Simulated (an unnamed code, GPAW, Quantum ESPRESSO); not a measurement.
# Bands by layer and vacuum level of monolayer ZnBr2, part 7 of 8

How far below the vacuum do the levels of monolayer ZnBr2 lie, and where along the normal do they sit?

unnamed code, Quantum ESPRESSO 7.5 and GPAW 26.7.0; DFT, PBEsol, plane-wave PAW, default files, scalar-relativistic (the session's first sound run).

So far, gap on the k-mesh (eV): step 3 (relaxing the atoms, PBEsol) 3.46; step 4 (bands by layer, PBEsol) 3.45; step 5 (the same cell in Quantum ESPRESSO) 3.45; step 9 (the same cell in GPAW, PBEsol, GPAW) 3.46.

### 10. GPAW with atomic orbitals

This step: DFT, PBEsol, PAW datasets of GPAW, numerical atomic orbitals (LCAO), scalar-relativistic (GPAW 26.7.0).

An atomic-orbital basis pays off in large cells; this run shows what it costs in accuracy.

Input file run.py:

```python
import json
import numpy as np
from ase import Atoms
from ase.parallel import paropen
from gpaw import GPAW, PW, FermiDirac, Mixer, MixerDif, setup_paths

setup_paths.insert(0, '.')
atoms = Atoms(['Br', 'Zn', 'Br'],
              cell=[[3.66723, 0.261988, -0.0], [1.604091, 3.308187, -0.0], [-0.0, -0.0, 17.899154]],
              scaled_positions=[[0.470331, 0.470331, 0.582606], [0.803721, 0.803721, 0.5], [0.13711, 0.13711, 0.417394]],
              pbc=(True, True, True))
params = dict(mode='lcao',
              xc='PBEsol',
              kpts={'size': (12, 12, 1), 'gamma': True},
              occupations=FermiDirac(0.02),
              nbands=-8,
              maxiter=200,
              txt='gs.txt',
              basis='dzp',
              h=0.2,
              mixer=Mixer(0.05, 8, 80))
atoms.calc = calc = GPAW(**params)
atoms.get_potential_energy()
ef = calc.get_fermi_level()
nk, ns = len(calc.get_ibz_k_points()), calc.get_number_of_spins()
out = dict(free=atoms.get_potential_energy(force_consistent=True), ef=ef, nel=calc.get_number_of_electrons(), cell=atoms.cell[:], frac=atoms.get_scaled_positions(wrap=False),
           eig=[[calc.get_eigenvalues(k, s) for k in range(nk)] for s in range(ns)], forces=atoms.get_forces(apply_constraint=False))
out['v'] = calc.get_electrostatic_potential().mean(axis=(0, 1))
out['site_potential'] = calc.get_atomic_electrostatic_potentials()
dos = calc.dos(shift_fermi_level=False)
e = ef + np.arange(-30, 12, 0.05)
out['e'], out['dos'] = e - ef, dos.raw_dos(e, width=0.12)
kpts = [[0.5, 0.0, 0.0], [0.458333, 0.0, 0.0], [0.416667, 0.0, 0.0], [0.375, 0.0, 0.0], ..., [0.022727, -0.022727, 0.0]]  # list cut here
bands = calc.fixed_density(kpts=kpts, symmetry='off', txt='bands.txt')
out['band_e'] = [[bands.get_eigenvalues(k, s) for k in range(len(kpts))] for s in range(ns)]
bands.write('bands.gpw', mode='all')
with paropen('out.json', 'w') as f:
    json.dump(out, f, default=lambda a: a.tolist())
```

Command:

```
gpaw-setup -f PBEsol Br > setup.log
gpaw-setup -f PBEsol Zn > setup.log
OMP_NUM_THREADS=1 mpirun -n 8 gpaw python run.py > run.log
```

Numbers of over 12 decimals in the logs are rounded to 6 here.

Log:

```text
__  _  _
 | _ |_)|_||  |
 |__||  | ||/\| - 26.7.0

units:  Angstrom and eV
cores:  8
OpenMP: True

Versions:

Paths:

Git-hashes:

OMP_NUM_THREADS: 1

Environment variables:
  GPAW_CPUPY:          False
  GPAW_DEBUG:          False
  GPAW_MPI_BACKEND:    cgpaw
  GPAW_MPI_OPTIONS:    None
  GPAW_NO_C_EXTENSION: False
  GPAW_NO_GPU_MPI:     False
  GPAW_TRACE:          False
  GPAW_USE_GPUS:       False

Input parameters:
  mode=LCAO(),
  basis={'default': 'dzp'},
  h=0.2,
  kpts=MonkhorstPack(size=(12, 12, 1), gamma=True),
  maxiter=200,
  mixer=Pulay(name='pulay', nmaxold=8, beta=0.05, weight=80, sigma=0.015, g_ss=None),
  nbands=-8,
  occupations=Occupations(name='fermi-dirac', width=0.02, fixmagmom=False),
  xc=XC(name='PBEsol')

            Br
                 Zn

       Br

Atoms  # Å, Bohr magnetons
|   | symbol |        x |        y |         z |    initial magnetic moments |
|---|--------|----------|----------|-----------|-----------------------------|
| 0 |     Br | 2.479266 | 1.679164 | 10.428155 | ( 0.0000,  0.0000,  0.0000) |
| 1 |     Zn | 4.236671 | 2.869425 |  8.949577 | ( 0.0000,  0.0000,  0.0000) |
| 2 |     Br | 0.722751 | 0.489507 |  7.470999 | ( 0.0000,  0.0000,  0.0000) |

Unit cell  # Å
| periodic |         x |         y |         z |   lengths |    angles |
|----------|-----------|-----------|-----------|-----------|-----------|
|      yes |  3.667230 |  0.261988 | -0.000000 |  3.676576 | 90.000000 |
|      yes |  1.604091 |  3.308187 | -0.000000 |  3.676576 | 90.000000 |
|      yes | -0.000000 | -0.000000 | 17.899154 | 17.899154 | 60.045654 |

Number of symmetries: 1
Symmetry operations  # r_c * U_cc + t_c -> r_c
|   | kind |            matrix            |
|---|------|------------------------------|
| 0 |  E   |  1, 0, 0,  0, 1, 0,  0, 0, 1 |

BZ-sampling:
  Number of BZ points: 144
  Number of IBZ points: 74

  Monkhorst-Pack size: [12, 12, 1]
  Monkhorst-Pack shift: [0.041667, 0.041667, 0.0]

K-points  # in reciprocal-cell coordinates
|     |                                coordinates |     weight |
|-----|--------------------------------------------|------------|
|   0 | ( -0.00000000,  -0.00000000,   0.00000000) | 0.00694444 |
|   1 | ( -0.00000000,   0.08333333,   0.00000000) | 0.01388889 |
|   2 | ( -0.00000000,   0.16666667,   0.00000000) | 0.01388889 |
|   3 | ( -0.00000000,   0.25000000,   0.00000000) | 0.01388889 |
|   4 | ( -0.00000000,   0.33333333,   0.00000000) | 0.01388889 |
|   5 | ( -0.00000000,   0.41666667,   0.00000000) | 0.01388889 |
|   6 | ( -0.00000000,   0.50000000,   0.00000000) | 0.00694444 |
|   7 | (  0.08333333,  -0.41666667,   0.00000000) | 0.01388889 |
|   8 | (  0.08333333,  -0.33333333,   0.00000000) | 0.01388889 |
|   9 | (  0.08333333,  -0.25000000,   0.00000000) | 0.01388889 |
| ... |                                            |            |
|  73 | (  0.50000000,   0.50000000,   0.00000000) | 0.00694444 |

basis functions: 47
Spin-components: 1 (collinear spins)
Bands:           21
Projectors:      16
Spin-degeneracy: 2
Datatype:        <class 'complex'>

  Storage: CPU
  Wave functions: 1_168_608 bytes (146_076 per core)

Parallelization:
  kpt:    8
  domain: 1
  band:   1

Density:
  Valence electrons: 26.0
  Components: 1
  Grid points: [16 16 88]
  Charge: 0.0  # |e|

Potential:
  Grid points: [16 16 88]

species:
  Br:
    name:    Bromine
    Z:       35.0
    valence: 7
    core:    28
    charge:  0.0  # [|e|]
    compensation charges:
      type: gauss
      rc: 0.35  # [Å]
      lmax: 2
    cutoffs:
      filter: 1.98  # [Å]
      core: 2.38  # [Å]
    projectors
    | kind |    occ | energy [eV] | rcut [Å] |
    |------|--------|-------------|----------|
    |   4s |  2.000 |     -20.120 |    1.111 |
    |   4p |  5.000 |      -7.856 |    1.111 |
    |    s |        |       7.091 |    1.111 |
    |    p |        |      19.355 |    1.111 |
    |    d |        |       0.000 |    1.111 |

    LCAO basis set for Br:
      Name: dzp
      File: Br.dzp.basis.gz
      Number of radial functions: 5
      Number of spherical harmonics: 13
        l=0, rc=5.3594 Bohr: 4s-sz confined orbital
        l=1, rc=6.8125 Bohr: 4p-sz confined orbital
        l=0, rc=2.9375 Bohr: 4s-dz split-valence wave
        l=1, rc=3.8906 Bohr: 4p-dz split-valence wave
        l=2, rc=6.8125 Bohr: d-type Gaussian polarization
      Number of RI-basis functions 0

  Zn:
    name:    Zinc
    Z:       30.0
    valence: 12
    core:    18
    charge:  0.0  # [|e|]
    compensation charges:
      type: gauss
      rc: 0.37  # [Å]
      lmax: 2
    cutoffs:
      filter: 2.14  # [Å]
      core: 2.28  # [Å]
    projectors
    | kind |    occ | energy [eV] | rcut [Å] |
    |------|--------|-------------|----------|
    |   4s |  2.000 |      -5.996 |    1.286 |
    |   4p |  0.000 |      -1.076 |    1.270 |
    |   3d | 10.000 |     -10.170 |    1.180 |
    |    s |        |      21.215 |    1.286 |
    |    p |        |      26.135 |    1.270 |
    |    d |        |      17.041 |    1.180 |

    LCAO basis set for Zn:
      Name: dzp
      File: Zn.dzp.basis.gz
      Number of radial functions: 7
      Number of spherical harmonics: 21
        l=0, rc=8.1562 Bohr: 4s-sz confined orbital
        l=1, rc=12.4062 Bohr: 4p-sz confined orbital
        l=2, rc=4.3594 Bohr: 3d-sz confined orbital
        l=0, rc=4.7188 Bohr: 4s-dz split-valence wave
        l=1, rc=7.4844 Bohr: 4p-dz split-valence wave
        l=2, rc=2.8125 Bohr: 3d-dz split-valence wave
        l=1, rc=8.1562 Bohr: p-type Gaussian polarization
      Number of RI-basis functions 0

Reference energy: -190533.458737  # eV

eigensolver:
  <gpaw.new.lcao.eigensolver.LCAOEigensolver object at 0x4a2c231f3ce0>
density mixing:
  Pulay-Mixer
  Linear mixing parameters: 0.05
  Old densities: 8
  Fourier metric: weight=80, sigma=0.015

occupation numbers:
  Fermi-Dirac:
    width: 0.0200  # eV

FastPoissonSolver using
    Stencil: 8*3+1=25 point O(h^6) finite-difference Laplacian
    FFT axes: [np.int64(0), np.int64(1), np.int64(2)]
    FST axes: []

xc functional:
  name: PBEsol with 2 nearest neighbor stencil
interpolation: tri-quintic # 5. degree polynomial

            Br
                 Zn

       Br

Atoms  # Å, Bohr magnetons
|   | symbol |        x |        y |         z |    initial magnetic moments |
|---|--------|----------|----------|-----------|-----------------------------|
| 0 |     Br | 2.479266 | 1.679164 | 10.428155 | ( 0.0000,  0.0000,  0.0000) |
| 1 |     Zn | 4.236671 | 2.869425 |  8.949577 | ( 0.0000,  0.0000,  0.0000) |
| 2 |     Br | 0.722751 | 0.489507 |  7.470999 | ( 0.0000,  0.0000,  0.0000) |

Unit cell  # Å
| periodic |         x |         y |         z |   lengths |    angles |
|----------|-----------|-----------|-----------|-----------|-----------|
|      yes |  3.667230 |  0.261988 | -0.000000 |  3.676576 | 90.000000 |
|      yes |  1.604091 |  3.308187 | -0.000000 |  3.676576 | 90.000000 |
|      yes | -0.000000 | -0.000000 | 17.899154 | 17.899154 | 60.045654 |

Number of symmetries: 1
Symmetry operations  # r_c * U_cc + t_c -> r_c
|   | kind |            matrix            |
|---|------|------------------------------|
| 0 |  E   |  1, 0, 0,  0, 1, 0,  0, 0, 1 |

BZ-sampling:
  Number of BZ points: 144
  Number of IBZ points: 74

  Monkhorst-Pack size: [12, 12, 1]
  Monkhorst-Pack shift: [0.041667, 0.041667, 0.0]

K-points  # in reciprocal-cell coordinates
|     |                                coordinates |     weight |
|-----|--------------------------------------------|------------|
|   0 | ( -0.00000000,  -0.00000000,   0.00000000) | 0.00694444 |
|   1 | ( -0.00000000,   0.08333333,   0.00000000) | 0.01388889 |
|   2 | ( -0.00000000,   0.16666667,   0.00000000) | 0.01388889 |
|   3 | ( -0.00000000,   0.25000000,   0.00000000) | 0.01388889 |
|   4 | ( -0.00000000,   0.33333333,   0.00000000) | 0.01388889 |
|   5 | ( -0.00000000,   0.41666667,   0.00000000) | 0.01388889 |
|   6 | ( -0.00000000,   0.50000000,   0.00000000) | 0.00694444 |
|   7 | (  0.08333333,  -0.41666667,   0.00000000) | 0.01388889 |
|   8 | (  0.08333333,  -0.33333333,   0.00000000) | 0.01388889 |
|   9 | (  0.08333333,  -0.25000000,   0.00000000) | 0.01388889 |
| ... |                                            |            |
|  73 | (  0.50000000,   0.50000000,   0.00000000) | 0.00694444 |

basis functions: 47
Spin-components: 1 (collinear spins)
Bands:           21
Projectors:      16
Spin-degeneracy: 2
Datatype:        <class 'complex'>

  Storage: CPU
  Wave functions: 1_168_608 bytes (146_076 per core)

Parallelization:
  kpt:    8
  domain: 1
  band:   1

Density:
  Valence electrons: 26.0
  Components: 1
  Grid points: [16 16 88]
  Charge: 0.0  # |e|

Potential:
  Grid points: [16 16 88]

species:
  Br:
    name:    Bromine
    Z:       35.0
    valence: 7
    core:    28
    charge:  0.0  # [|e|]
    compensation charges:
      type: gauss
      rc: 0.35  # [Å]
      lmax: 2
    cutoffs:
      filter: 1.98  # [Å]
      core: 2.38  # [Å]
    projectors
    | kind |    occ | energy [eV] | rcut [Å] |
    |------|--------|-------------|----------|
    |   4s |  2.000 |     -20.120 |    1.111 |
    |   4p |  5.000 |      -7.856 |    1.111 |
    |    s |        |       7.091 |    1.111 |
    |    p |        |      19.355 |    1.111 |
    |    d |        |       0.000 |    1.111 |

    LCAO basis set for Br:
      Name: dzp
      File: Br.dzp.basis.gz
      Number of radial functions: 5
      Number of spherical harmonics: 13
        l=0, rc=5.3594 Bohr: 4s-sz confined orbital
        l=1, rc=6.8125 Bohr: 4p-sz confined orbital
        l=0, rc=2.9375 Bohr: 4s-dz split-valence wave
        l=1, rc=3.8906 Bohr: 4p-dz split-valence wave
        l=2, rc=6.8125 Bohr: d-type Gaussian polarization
      Number of RI-basis functions 0

  Zn:
    name:    Zinc
    Z:       30.0
    valence: 12
    core:    18
    charge:  0.0  # [|e|]
    compensation charges:
      type: gauss
      rc: 0.37  # [Å]
      lmax: 2
    cutoffs:
      filter: 2.14  # [Å]
      core: 2.28  # [Å]
    projectors
    | kind |    occ | energy [eV] | rcut [Å] |
    |------|--------|-------------|----------|
    |   4s |  2.000 |      -5.996 |    1.286 |
    |   4p |  0.000 |      -1.076 |    1.270 |
    |   3d | 10.000 |     -10.170 |    1.180 |
    |    s |        |      21.215 |    1.286 |
    |    p |        |      26.135 |    1.270 |
    |    d |        |      17.041 |    1.180 |

    LCAO basis set for Zn:
      Name: dzp
      File: Zn.dzp.basis.gz
      Number of radial functions: 7
      Number of spherical harmonics: 21
        l=0, rc=8.1562 Bohr: 4s-sz confined orbital
        l=1, rc=12.4062 Bohr: 4p-sz confined orbital
        l=2, rc=4.3594 Bohr: 3d-sz confined orbital
        l=0, rc=4.7188 Bohr: 4s-dz split-valence wave
        l=1, rc=7.4844 Bohr: 4p-dz split-valence wave
        l=2, rc=2.8125 Bohr: 3d-dz split-valence wave
        l=1, rc=8.1562 Bohr: p-type Gaussian polarization
      Number of RI-basis functions 0

Reference energy: -190533.458737  # eV

eigensolver:
  <gpaw.new.lcao.eigensolver.LCAOEigensolver object at 0x4a2c230168d0>
density mixing:
  Pulay-Mixer
  Linear mixing parameters: 0.05
  Old densities: 8
  Fourier metric: weight=80, sigma=0.015

occupation numbers:
  Fermi-Dirac:
    width: 0.0200  # eV

FastPoissonSolver using
    Stencil: 8*3+1=25 point O(h^6) finite-difference Laplacian
    FFT axes: [np.int64(0), np.int64(1), np.int64(2)]
    FST axes: []

xc functional:
  name: PBEsol with 2 nearest neighbor stencil
interpolation: tri-quintic # 5. degree polynomial

convergence criteria:
- Maximum [total energy] change in last 3 cyles: 0.0005 eV / valence electron
- Maximum integral of absolute [dens]ity change: 0.0001 electrons / valence electron
- Maximum integral of absolute [eigenst]ate change: 4e-08 eV^2 / valence electron
maximum number of iterations: 200

SCF iterations
|iter     |      energy | eigst |  dens |
|---------|-------------|-------|-------|
|iter:   1|   -7.020515 |      c|       |
|iter:   2|   -7.000896 |      c| -1.43 |
|iter:   3|   -6.934943 |      c| -1.45 |
|iter:   4|   -6.924498 |      c| -1.71 |
|iter:   5|   -6.924496c|      c| -2.46 |
|iter:   6|   -6.924140c|      c| -2.48 |
|iter:   7|   -6.924063c|      c| -3.14 |
|iter:   8|   -6.924035c|      c| -3.42 |
|iter:   9|   -6.924032c|      c| -4.03c|

Converged in 9 steps
Energy contributions relative to reference atoms: (reference = -190533.458737)

Energy contributions:
  Kinetic:          23.257828
  Coulomb:         -19.198657
  Zero:              0.105764
  External:          0.000000
  Xc:              -11.088968
  Entropy:           0.000000
  Spinorbit:         0.000000
  ----------------------------
  Free energy:      -6.924032
  Extrapolated:     -6.924032

dipole moment: (-6.088594, -4.123700, -0.000002)  # |e|*Ang

Fermi level: -1.203
Eigenvalues  # (at kpt = [-0.000, -0.000, 0.000])
| band index |      eig [eV] | occ [0-2] |
|------------|---------------|-----------|
|          0 |       -18.277 |     2.000 |
|        ... |               |           |
|          5 |        -8.818 |     2.000 |
|          6 |        -8.817 |     2.000 |
|          7 |        -7.503 |     2.000 |
|          8 |        -4.809 |     2.000 |
|          9 |        -4.093 |     2.000 |
|         10 |        -4.088 |     2.000 |
|         11 |        -3.765 |     2.000 |
|         12 |        -3.761 |     2.000 |
|         13 |         0.212 |     0.000 |
|         14 |         1.884 |     0.000 |
|         15 |         4.282 |     0.000 |
|         16 |         4.291 |     0.000 |
|         17 |         5.481 |     0.000 |
|         18 |         8.916 |     0.000 |
|         19 |        12.355 |     0.000 |
|         20 |        12.371 |     0.000 |

Gap: 3.661 eV
Transition (v -> c):
  (s=0, k=12, n=12, [0.08, -0.00, 0.00]) -> (s=0, k=73, n=13, [0.50, 0.50, 0.00])
Direct/indirect transitions are different
Direct gap: 3.918 eV
Transition at: (s=0, k=67, n=12, [0.50, -0.00, 0.00])

Forces  # eV/Ang
|        x |        y |        z |
|----------|----------|----------|
| -0.00367 | -0.00248 |  0.05400 |  # Br   0
|  0.00323 |  0.00219 | -0.00034 |  # Zn   1
|  0.01522 |  0.01031 | -0.04514 |  # Br   2

```

This step gave:

- free energy: -6.924 eV
- Fermi energy: -1.203 eV
- gap on the k-mesh: 3.661 eV
- ionisation potential, upper face: 6.885 eV
- upper vacuum level less the lowest empty level (Kohn–Sham affinity): 3.224 eV
- ionisation potential, lower face: 6.885 eV

A(k,E), total over k along the path and E. Zero: valence-band maximum.

Values in eV⁻¹, 12 rows by 16 columns, each cell a mean:
```
0.31 0.33 0.51 0.60 0.44 0.69 0.30 0.31 0.32 0.75 0.50 0.57 0.93 1.43 1.15 0.44
0.68 0.60 0.69 0.71 0.60 0.73 0.63 0.65 0.68 0.19 0.08 0.08 0.10 0.15 0.54 0.60
0.09 0.16 0.52 0.31 0.38 0.47 0.27 0.10 0.09 0.12 0.37 0.41 0.43 0.62 0.47 0.38
0.67 0.71 0.39 0.71 0.76 0.45 0.61 0.70 0.65 0.72 0.50 0.45 0.44 0.26 0.45 0.76
0.20 0.09 0.06 0.10 0.11 0.07 0.07 0.16 0.22 0.10 0.06 0.05 0.06 0.06 0.07 0.12
0.07 0.07 0.07 0.09 0.10 0.08 0.07 0.07 0.07 0.06 0.05 0.05 0.05 0.06 0.08 0.10
0.17 0.19 0.25 0.39 0.45 0.28 0.20 0.17 0.17 0.13 0.10 0.10 0.12 0.15 0.25 0.45
1.49 1.48 1.72 2.76 2.92 2.05 1.49 1.49 1.49 1.40 1.21 1.15 1.10 1.59 2.13 2.93
1.35 1.54 1.87 1.15 0.94 1.79 1.66 1.38 1.32 0.92 0.66 0.76 1.38 1.42 1.85 0.92
0.65 0.82 0.62 0.19 0.18 0.38 0.91 0.65 0.67 1.20 1.77 1.77 1.44 1.25 0.27 0.18
1.12 1.03 0.85 0.86 0.86 0.86 0.92 1.15 1.10 1.13 1.04 1.01 0.91 0.82 0.86 0.86
2.48 2.28 1.98 1.85 1.84 1.92 2.16 2.43 2.54 2.55 2.69 2.68 2.51 2.14 1.91 1.84
```
Columns: k along the path (Å⁻¹) from 0 to 3.68 (not evenly spaced); rows upwards: E (eV) from -5.15 to 7.75.

Peaks of A(k,E) at the labelled points: for each region the eleven nearest the zero at most, each over 6 % of that point's highest, and the highest may be left out; weight and spread sum the levels within three half widths or 0.3 eV, so near peaks share levels. Peaks of the spectral function, the first 40 of 82 rows:

| point | weight on | E (eV) | A (1/eV) | weight near the peak | rms spread of levels (eV) |
| --- | --- | --- | --- | --- | --- |
| S | total | -5.05 | 4.483 | 4 | 0.16 |
| S | total | -4.27 | 2.172 | 2 | 0.253 |
| S | total | -3.77 | 1.988 | 2 | 0.253 |
| S | total | -1.81 | 2.658 | 2 | 0.101 |
| S | total | -0.49 | 2.266 | 2 | 0.143 |
| S | total | -0.29 | 2.247 | 2 | 0.143 |
| S | total | 3.67 | 1.62 | 1 | 0 |
| S | total | 6.47 | 1.628 | 1 | 0 |
| S | top | -4.27 | 0.483 | 0.563 | 0.25 |
| S | top | -3.77 | 0.597 | 0.563 | 0.25 |
| S | top | -1.79 | 0.86 | 0.649 | 0.1 |
| S | top | -0.27 | 0.861 | 0.732 | 0.141 |
| S | top | 3.67 | 0.339 | 0.208 | 0 |
| S | top | 6.47 | 0.46 | 0.282 | 0 |
| S | middle | -5.03 | 2.903 | 2.45 | 0.154 |
| S | middle | -4.29 | 0.835 | 0.534 | 0.237 |
| S | middle | -3.81 | 0.452 | 0.534 | 0.237 |
| S | middle | -1.85 | 0.494 | 0.36 | 0.099 |
| S | middle | -0.53 | 0.301 | 0.195 | 0.106 |
| S | middle | 3.67 | 0.715 | 0.445 | 0 |
| S | middle | 6.47 | 0.379 | 0.232 | 0 |
| Γ | total | -5.11 | 4.492 | 5 | 0.174 |
| Γ | total | -3.75 | 1.763 | 1 | 0 |
| Γ | total | -1.05 | 1.968 | 1 | 0 |
| Γ | total | -0.31 | 4.234 | 4 | 0.164 |
| Γ | total | -0.05 | 4.182 | 4 | 0.164 |
| Γ | total | 3.97 | 1.643 | 1 | 0 |
| Γ | total | 5.63 | 1.646 | 1 | 0 |
| Γ | top | -3.75 | 0.435 | 0.26 | 0 |
| Γ | top | -1.05 | 0.639 | 0.314 | 0 |
| Γ | top | -0.31 | 1.627 | 1.567 | 0.164 |
| Γ | top | -0.03 | 1.644 | 1.567 | 0.164 |
| Γ | top | 3.97 | 0.364 | 0.219 | 0 |
| Γ | top | 5.63 | 0.53 | 0.325 | 0 |
| Γ | middle | -5.09 | 3.127 | 3.272 | 0.177 |
| Γ | middle | -3.75 | 0.595 | 0.312 | 0 |
| Γ | middle | -1.05 | 0.286 | 0.155 | 0 |
| Γ | middle | -0.33 | 0.318 | 0.261 | 0.162 |
| Γ | middle | 3.97 | 0.531 | 0.327 | 0 |
| Γ | middle | 5.63 | 0.225 | 0.129 | 0 |

[end of part 7 of 8]

[Logs are printed without paths, hosts, clocks, repeated set-up lines and the standing remarks that a program may print on its own settings, such as how far it seeks lower states.]

[Hosts, paths, dates, database ids (printed as entryN), source tags and the programs' standing remarks are cut or masked in the printed files.]

[Maps of the electrostatic potential energy from the unnamed code leave out the sawtooth potential of an applied field or a dipole correction, so their vacuum need not be flat; work functions include it.]
